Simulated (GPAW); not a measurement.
# TiC: plasmons and their dispersion

Aim: the loss function of TiC against energy and momentum transfer, as electron energy-loss or inelastic X-ray scattering sees it. The cell comes from an older database entry, whose edges can differ from later determinations, mostly by under a per cent.

Main program and level: GPAW 26.7.0; DFT, PBE, plane-wave PAW (GPAW data sets), scalar-relativistic, RPA, finite momentum transfer.

The database entry behind the starting cell differs from later determinations by our own check (0.1 to 0.3 % short, probably kX units), so it need not match the best structure at ambient conditions.

### Step 1. The structure

Symmetry: Fm-3m, No. 225, cubic system. Conventional cell: a = 4.319 Å, b = 4.319 Å, c = 4.319 Å, α = 90.00°, β = 90.00°, γ = 90.00°. Nearest to Ti lie 6 C at 2.16 Å. Nearest to C lie 6 Ti at 2.16 Å. Farther neighbours are not listed.

### Step 2. Ground state

The self-consistent density comes first; it also tells whether there is a gap, which decides the occupations and the need for a Drude term.

This step: DFT, PBE, plane-wave PAW (GPAW data sets), scalar-relativistic, ground state (GPAW 26.7.0).

Input file gs.py:

```python
from ase import Atoms
from ase.dft.bandgap import bandgap
from gpaw import GPAW, PW, FermiDirac

atoms = Atoms(['Ti', 'C'],
              cell=[[0.000000000000, 2.159300000000, 2.159300000000],
                    [2.159300000000, 0.000000000000, 2.159300000000],
                    [2.159300000000, 2.159300000000, 0.000000000000]],
              scaled_positions=[[0.000000000000, 0.000000000000, 0.000000000000],
                                [0.500000000000, 0.500000000000, 0.500000000000]],
              pbc=[True, True, True])
atoms.calc = GPAW(mode=PW(500), xc='PBE', kpts={'size': (11, 11, 11), 'gamma': True},
                  occupations=FermiDirac(0.05), maxiter=150, txt='gs.txt')
print('energy (eV)', atoms.get_potential_energy())
print('Fermi level (eV)', atoms.calc.get_fermi_level())
print('valence electrons', atoms.calc.get_number_of_electrons())
print('gap (eV)', bandgap(atoms.calc, output=None)[0])
print('direct gap (eV)', bandgap(atoms.calc, direct=True, output=None)[0])
atoms.calc.write('gs.gpw')
```

The run is started by

```console
> OMP_NUM_THREADS=1 python gs.py
```

Numbers of over 12 decimals in the logs are rounded to 6 here.

The log of the run:

```text
__  _  _
 | _ |_)|_||  |
 |__||  | ||/\| - 26.7.0

Versions:
  Python: 3.12.14
  ASE:    3.29.0
  Numpy:  2.5.5
  Scipy:  1.18.1
  Libxc:  7.0.0

Input parameters:
  mode=PW(ecut=500.0),
  kpts=MonkhorstPack(size=(11, 11, 11), gamma=True),
  maxiter=150,
  occupations=Occupations(name='fermi-dirac', width=0.05, fixmagmom=False),
  xc=XC(name='PBE')

Diagonalizing LCAO Hamiltonian
Converting LCAO to pw mode

[...]
| band index |      eig [eV] | occ [0-2] |
|          0 |       -46.212 |     2.000 |
|          1 |       -22.247 |     2.000 |
|          2 |       -22.247 |     2.000 |
[...]
|         12 |        12.064 |     0.000 |
|         13 |        20.943 |     0.000 |

No gap
No difference between direct/indirect transitions

--- standard output ---
energy (eV) -17.493836
Fermi level (eV) 10.377559
valence electrons 16.0
gap (eV) 0.0
direct gap (eV) 0.0
[key lines of the parts left out:]
Converged in 9 steps
Free energy:     -17.495005
dipole moment: (-13.794726, -13.794726, -13.794726)  # |e|*Ang
```

Run time: 8.6 s. Hardware: 1 thread of Arm Neoverse V1, shared host; peak memory 0.13 GiB.

Numbers from this step:

- energy: -17.49 eV
- Fermi energy: 10.38 eV
- electrons: 16

There are states at the Fermi level within the smearing, so the occupations stay smeared.

### Step 3. Bands for the response

The response needs many more empty bands than the density does.

This step: DFT, PBE, plane-wave PAW (GPAW data sets), scalar-relativistic, bands at fixed density (GPAW 26.7.0).

Input file nscf.py:

```python
from ase.dft.bandgap import bandgap
from gpaw import GPAW, FermiDirac

calc = GPAW('gs.gpw').fixed_density(kpts={'size': (18, 18, 18), 'gamma': True}, nbands=34, convergence={'bands': 28},
                                    occupations=FermiDirac(0.05), txt='nscf.txt')
print('gap (eV)', bandgap(calc, output=None)[0])
print('direct gap (eV)', bandgap(calc, direct=True, output=None)[0])
print('top band over the Fermi level (eV)', min(calc.get_eigenvalues(kpt=k)[27] for k in range(len(calc.get_ibz_k_points()))) - calc.get_fermi_level())
calc.write('full.gpw', mode='all')
```

The run is started by

```console
> OMP_NUM_THREADS=1 python nscf.py
```

The log of the run:

```text
Diagonalizing LCAO Hamiltonian
Converting LCAO to pw mode
convergence criteria:
- Maximum integral of absolute [eigenst]ate change: 4e-08 eV^2 / valence electron
maximum number of iterations: 150

SCF iterations
|iter     |      energy | eigst |  dens |
|iter:   1||             | +2.95 |       |
|iter:   2||             | +1.03 |       |
|iter:   3||             | -0.67 |       |
|iter:   4||             | -2.24 |       |
|iter:   5||             | -4.12 |       |
|iter:   6||             | -5.83 |       |
|iter:   7||             | -7.29 |       |
|iter:   8||             | -8.07c|       |
SCF steps: 8
  __  _  _
 | _ |_)|_||  |
 |__||  | ||/\| - 26.7.0

Versions:
  Python: 3.12.14
  ASE:    3.29.0
  Numpy:  2.5.5
  Scipy:  1.18.1
  Libxc:  7.0.0

Input parameters:
  mode=PW(ecut=500.0),
  convergence={'bands': 28},
  gpts=array([16, 16, 16]),
  kpts=MonkhorstPack(size=(18, 18, 18), gamma=True),
  maxiter=150,
  nbands=34,
  occupations=Occupations(name='fermi-dirac', width=0.05, fixmagmom=False),
  parallel={},
  xc=XC(name='PBE')

--- standard output ---
gap (eV) 0.0
direct gap (eV) 0.0
top band over the Fermi level (eV) 38.762863
```

Run time: 48 s. Hardware: 1 thread; peak memory 0.22 GiB.

### Step 4. Loss at finite momentum

At finite momentum transfer the loss function −Im 1/ε shows plasmons and single-particle transitions.

This step: DFT, PBE, plane-wave PAW (GPAW data sets), scalar-relativistic, RPA, finite momentum transfer (GPAW 26.7.0).

Input file eels.py:

```python
import numpy as np
from gpaw.response.df import DielectricFunction

df = DielectricFunction('full.gpw', frequencies={'type': 'nonlinear', 'domega0': 0.03, 'omega2': 8},
                        ecut=60,
                        eta=0.2,
                        nbands=28,
                        txt='df.txt')
for i, q_c in enumerate([[0.0555555556, 0.0000000000, 0.0000000000], [0.1111111111, 0.0000000000, 0.0000000000], [0.1666666667, 0.0000000000, 0.0000000000], [0.2222222222, 0.0000000000, 0.0000000000], [0.3333333333, 0.0000000000, 0.0000000000], [0.3888888889, 0.0000000000, 0.0000000000]]):
    df.get_eels_spectrum(xc='RPA', q_c=np.array(q_c), filename=f'eels_{i}.csv')
```

The run is started by

```console
> OMP_NUM_THREADS=1 python eels.py
```

The log of the run:

```text
Using integrator: PointIntegrator
NonLinearFrequencyDescriptor(from 0.000 to 102.839 eV, 543 points)
Nonperiodic BCs:  [False False False]
Using integrator: PointIntegrator
NonLinearFrequencyDescriptor(from 0.000 to 102.839 eV, 543 points)
Nonperiodic BCs:  [False False False]
Using integrator: PointIntegrator

Calculating chi0 body with:
    Ground state adapter containing:
    Number of spins: 1
    Number of kpoints: 5832
    Number of irreducible kpoints: 195
    Number of completely occupied states: 5
    Number of partially occupied states: 9

    Linear response parametrization:
    q_c: [0.0555555556, 0.0, 0.0]
    Number of frequency points: 543
    Planewave cutoff: 60.0
    Number of bands: 28
    Number of planewaves: 15
    Broadening (eta): 0.2

Integrating chi0 body.

Symmetries of q_c:
    Direct symmetries (Uq -> q): 6
    Indirect symmetries (TUq -> q): 0
In total 6 allowed symmetries.

1140 groups of equivalent kpoints. 80.452675% reduction.

Integral kind: spectral function
```

Elapsed: 2 min, on 1 thread; peak memory 0.23 GiB.

Read-outs, printed or worked out from the files:

| Quantity | Value |
| --- | --- |
| centre of weight of the strongest loss peak in the window | 24.43 eV |

The momentum lies along (-0.58, 0.58, 0.58); sum at mesh points, not converged in k. Table of loss function −Im 1/ε(q,E) by energy loss; read off at these points:

```csv
energy loss (eV),q = 0.14 Å⁻¹,q = 0.28 Å⁻¹,q = 0.42 Å⁻¹,q = 0.56 Å⁻¹,q = 0.84 Å⁻¹,q = 0.98 Å⁻¹
0.0,0,0,0,0,0,0
1.0,0.0329,0.0221,0.0124,0.00644,0.00246,0.00199
2.0,0.0419,0.0474,0.0309,0.0244,0.0128,0.0102
3.0,0.0540,0.0533,0.0553,0.0455,0.0335,0.0296
4.0,0.0719,0.0694,0.0627,0.0612,0.0622,0.0557
5.0,0.0818,0.0818,0.0780,0.0745,0.0700,0.0712
6.0,0.112,0.109,0.106,0.0977,0.0837,0.0899
7.0,0.104,0.113,0.125,0.135,0.126,0.109
8.0,0.161,0.158,0.151,0.148,0.144,0.137
9.0,0.180,0.185,0.181,0.179,0.158,0.145
10.0,0.194,0.188,0.175,0.165,0.176,0.185
11.0,0.347,0.333,0.315,0.289,0.241,0.228
11.6,0.721,0.706,0.669,0.607,0.480,0.425
12.0,0.619,0.640,0.629,0.625,0.676,0.664
13.0,0.421,0.480,0.555,0.607,0.599,0.590
14.0,0.408,0.470,0.518,0.576,0.655,0.648
15.0,0.480,0.440,0.413,0.412,0.471,0.492
16.0,0.649,0.589,0.527,0.486,0.401,0.405
17.0,0.699,0.674,0.617,0.549,0.426,0.366
18.0,0.882,0.881,0.837,0.764,0.580,0.504
19.0,0.721,0.740,0.752,0.767,0.741,0.671
20.0,0.830,0.877,0.876,0.859,0.844,0.817
21.0,0.950,0.981,0.995,1.02,0.921,0.837
22.0,1.60,1.43,1.24,1.14,1.00,0.937
23.0,1.92,1.85,1.64,1.30,1.03,0.976
23.7,2.21,2.10,1.95,1.70,1.08,0.906
24.0,2.16,2.07,1.98,1.77,1.16,0.904
25.0,1.84,1.84,1.90,1.86,1.55,1.24
26.0,2.12,2.09,1.98,1.86,1.60,1.38
26.3,2.00,1.99,1.90,1.90,1.57,1.41
27.0,1.41,1.48,1.46,1.50,1.64,1.51
28.0,0.919,1.02,1.08,1.13,1.19,1.28
29.0,0.551,0.616,0.668,0.738,0.911,0.983
30.0,0.330,0.372,0.412,0.431,0.471,0.497
31.0,0.303,0.325,0.347,0.356,0.394,0.427
32.0,0.270,0.301,0.324,0.362,0.455,0.515
33.0,0.281,0.310,0.339,0.368,0.464,0.530
34.0,0.414,0.403,0.405,0.414,0.473,0.516
35.0,0.458,0.442,0.452,0.468,0.501,0.514
36.0,0.483,0.474,0.475,0.486,0.514,0.529
```

### Step 5. Loss with ALDA

The adiabatic LDA kernel adds short-range exchange and correlation to the response; in crystals it binds no excitons.

This step: DFT, PBE, plane-wave PAW (GPAW data sets), scalar-relativistic, linear-response TDDFT with the ALDA kernel, finite momentum transfer (GPAW 26.7.0).

Changes to eels.py since step 4:

```diff
@@ -9,2 +9,2 @@
 for i, q_c in enumerate([[0.0555555556, 0.0000000000, 0.0000000000], [0.1111111111, 0.0000000000, 0.0000000000], [0.1666666667, 0.0000000000, 0.0000000000], [0.2222222222, 0.0000000000, 0.0000000000], [0.3333333333, 0.0000000000, 0.0000000000], [0.3888888889, 0.0000000000, 0.0000000000]]):
-    df.get_eels_spectrum(xc='RPA', q_c=np.array(q_c), filename=f'eels_{i}.csv')
+    df.get_eels_spectrum(xc='ALDA', q_c=np.array(q_c), filename=f'eels_{i}.csv')
```

The run is started by

```console
> OMP_NUM_THREADS=1 python eels.py
```

The log of the run:

```text
Using integrator: PointIntegrator
NonLinearFrequencyDescriptor(from 0.000 to 102.839 eV, 543 points)
Nonperiodic BCs:  [False False False]
Using integrator: PointIntegrator
NonLinearFrequencyDescriptor(from 0.000 to 102.839 eV, 543 points)
Nonperiodic BCs:  [False False False]
Using integrator: PointIntegrator

Calculating chi0 body with:
    Ground state adapter containing:
    Number of spins: 1
    Number of kpoints: 5832
    Number of irreducible kpoints: 195
    Number of completely occupied states: 5
    Number of partially occupied states: 9

    Linear response parametrization:
    q_c: [0.0555555556, 0.0, 0.0]
    Number of frequency points: 543
    Planewave cutoff: 60.0
    Number of bands: 28
    Number of planewaves: 15
    Broadening (eta): 0.2

Integrating chi0 body.

Symmetries of q_c:
    Direct symmetries (Uq -> q): 6
    Indirect symmetries (TUq -> q): 0
In total 6 allowed symmetries.

1140 groups of equivalent kpoints. 80.452675% reduction.

Integral kind: spectral function
```

Wall time 1.9 min (1 thread); peak memory 0.35 GiB.

Read-outs, printed or worked out from the files:

```
centre of weight of the strongest loss peak in the window : 24.17 eV
```

The loss function −Im 1/ε(q,E) has structure finer than the step of the table below, so its rows give means over 1 eV, whole bins alone (the curve runs from 0 to 36 eV). Peaks (eV: height): q = 0.14 Å⁻¹ 11.6: 0.735, 23.7: 2.15; q = 0.28 Å⁻¹ 11.6: 0.722, 23.7: 2.04; q = 0.42 Å⁻¹ 11.6: 0.692, 23.7: 1.96; q = 0.56 Å⁻¹ 11.8: 0.651, 24.8: 1.88; q = 0.84 Å⁻¹ 12.0: 0.709, 25.1: 1.72.

The momentum lies along (-0.58, 0.58, 0.58); sum at mesh points, not converged in k. Loss function −Im 1/ε(q,E) against energy loss; means over each step:

```csv
energy loss (eV),q = 0.14 Å⁻¹,q = 0.28 Å⁻¹,q = 0.42 Å⁻¹,q = 0.56 Å⁻¹,q = 0.84 Å⁻¹,q = 0.98 Å⁻¹
1,0.0279,0.0203,0.0138,0.00762,0.00300,0.00227
2,0.0466,0.0410,0.0336,0.0264,0.0144,0.0110
3,0.0569,0.0555,0.0527,0.0492,0.0362,0.0322
4,0.0749,0.0700,0.0640,0.0614,0.0630,0.0595
5,0.0828,0.0827,0.0800,0.0754,0.0749,0.0759
6,0.114,0.112,0.110,0.103,0.0900,0.0963
7,0.120,0.126,0.134,0.141,0.130,0.119
8,0.166,0.163,0.160,0.158,0.159,0.152
9,0.182,0.184,0.184,0.183,0.173,0.166
10,0.206,0.197,0.188,0.182,0.192,0.203
11,0.432,0.409,0.385,0.357,0.295,0.279
12,0.607,0.618,0.621,0.627,0.643,0.632
13,0.422,0.462,0.531,0.602,0.664,0.660
14,0.412,0.450,0.500,0.549,0.625,0.630
15,0.474,0.444,0.428,0.429,0.484,0.496
16,0.610,0.584,0.544,0.500,0.430,0.428
17,0.663,0.664,0.627,0.572,0.458,0.412
18,0.786,0.783,0.761,0.725,0.604,0.544
19,0.706,0.725,0.744,0.765,0.748,0.709
20,0.816,0.855,0.874,0.869,0.879,0.866
21,1.01,1.03,1.03,1.05,0.967,0.900
22,1.70,1.53,1.35,1.23,1.05,1.00
23,2.00,1.93,1.72,1.44,1.08,1.02
24,2.00,1.95,1.90,1.76,1.23,0.982
25,1.74,1.80,1.83,1.84,1.58,1.32
26,1.86,1.86,1.80,1.75,1.57,1.42
27,1.30,1.35,1.35,1.36,1.46,1.41
28,0.837,0.905,0.952,0.998,1.09,1.16
29,0.497,0.546,0.586,0.636,0.755,0.804
30,0.297,0.337,0.362,0.382,0.415,0.445
31,0.277,0.296,0.310,0.327,0.373,0.408
32,0.263,0.286,0.308,0.344,0.436,0.494
33,0.295,0.318,0.342,0.368,0.449,0.505
34,0.419,0.406,0.408,0.416,0.463,0.498
35,0.459,0.438,0.442,0.454,0.480,0.491
```

The centre of weight of the strongest loss peak goes from 24.4 to 24.2 eV, at about the same cost with the bands' step included (this step alone took 1.9 min, against 2 min).

### Step 6. Outcome

```yaml
centre_of_weight_of_the_strongest_loss_peak_in_the_window: 24.4 eV
centre_of_weight_of_the_strongest_loss_peak_in_the_window: 24.2 eV
```

**Reading.** The centre of weight of the loss peak moves in “loss with ALDA” (-1 %). At q = 0.14 Å⁻¹ the loss function has distinct maxima near 11.6 eV, 18.0 eV, 23.8 eV and 25.9 eV. Loss at finite momentum: the centre of weight of the main loss peak, taken over the points above half height, moves from 24.4 eV at q = 0.14 Å⁻¹ to 25.6 eV at 0.84 Å⁻¹. Loss with ALDA: the centre of weight of the main loss peak, taken over the points above half height, moves from 24.2 eV at q = 0.14 Å⁻¹ to 25.2 eV at 0.84 Å⁻¹. Heights and fine structure depend on the k-mesh and the broadening typed. The window ends at 36 eV, and stronger loss can lie above it. 

[Machine, clock and banner lines and Python warnings are left out of the logs.]

[Logs are printed without paths, hosts, clocks, repeated set-up lines and the standing remarks that a program may print on its own settings, such as how far it seeks lower states.]

[Hosts, paths, dates, database ids (printed as entryN), source tags and the programs' standing remarks are cut or masked in the printed files.]
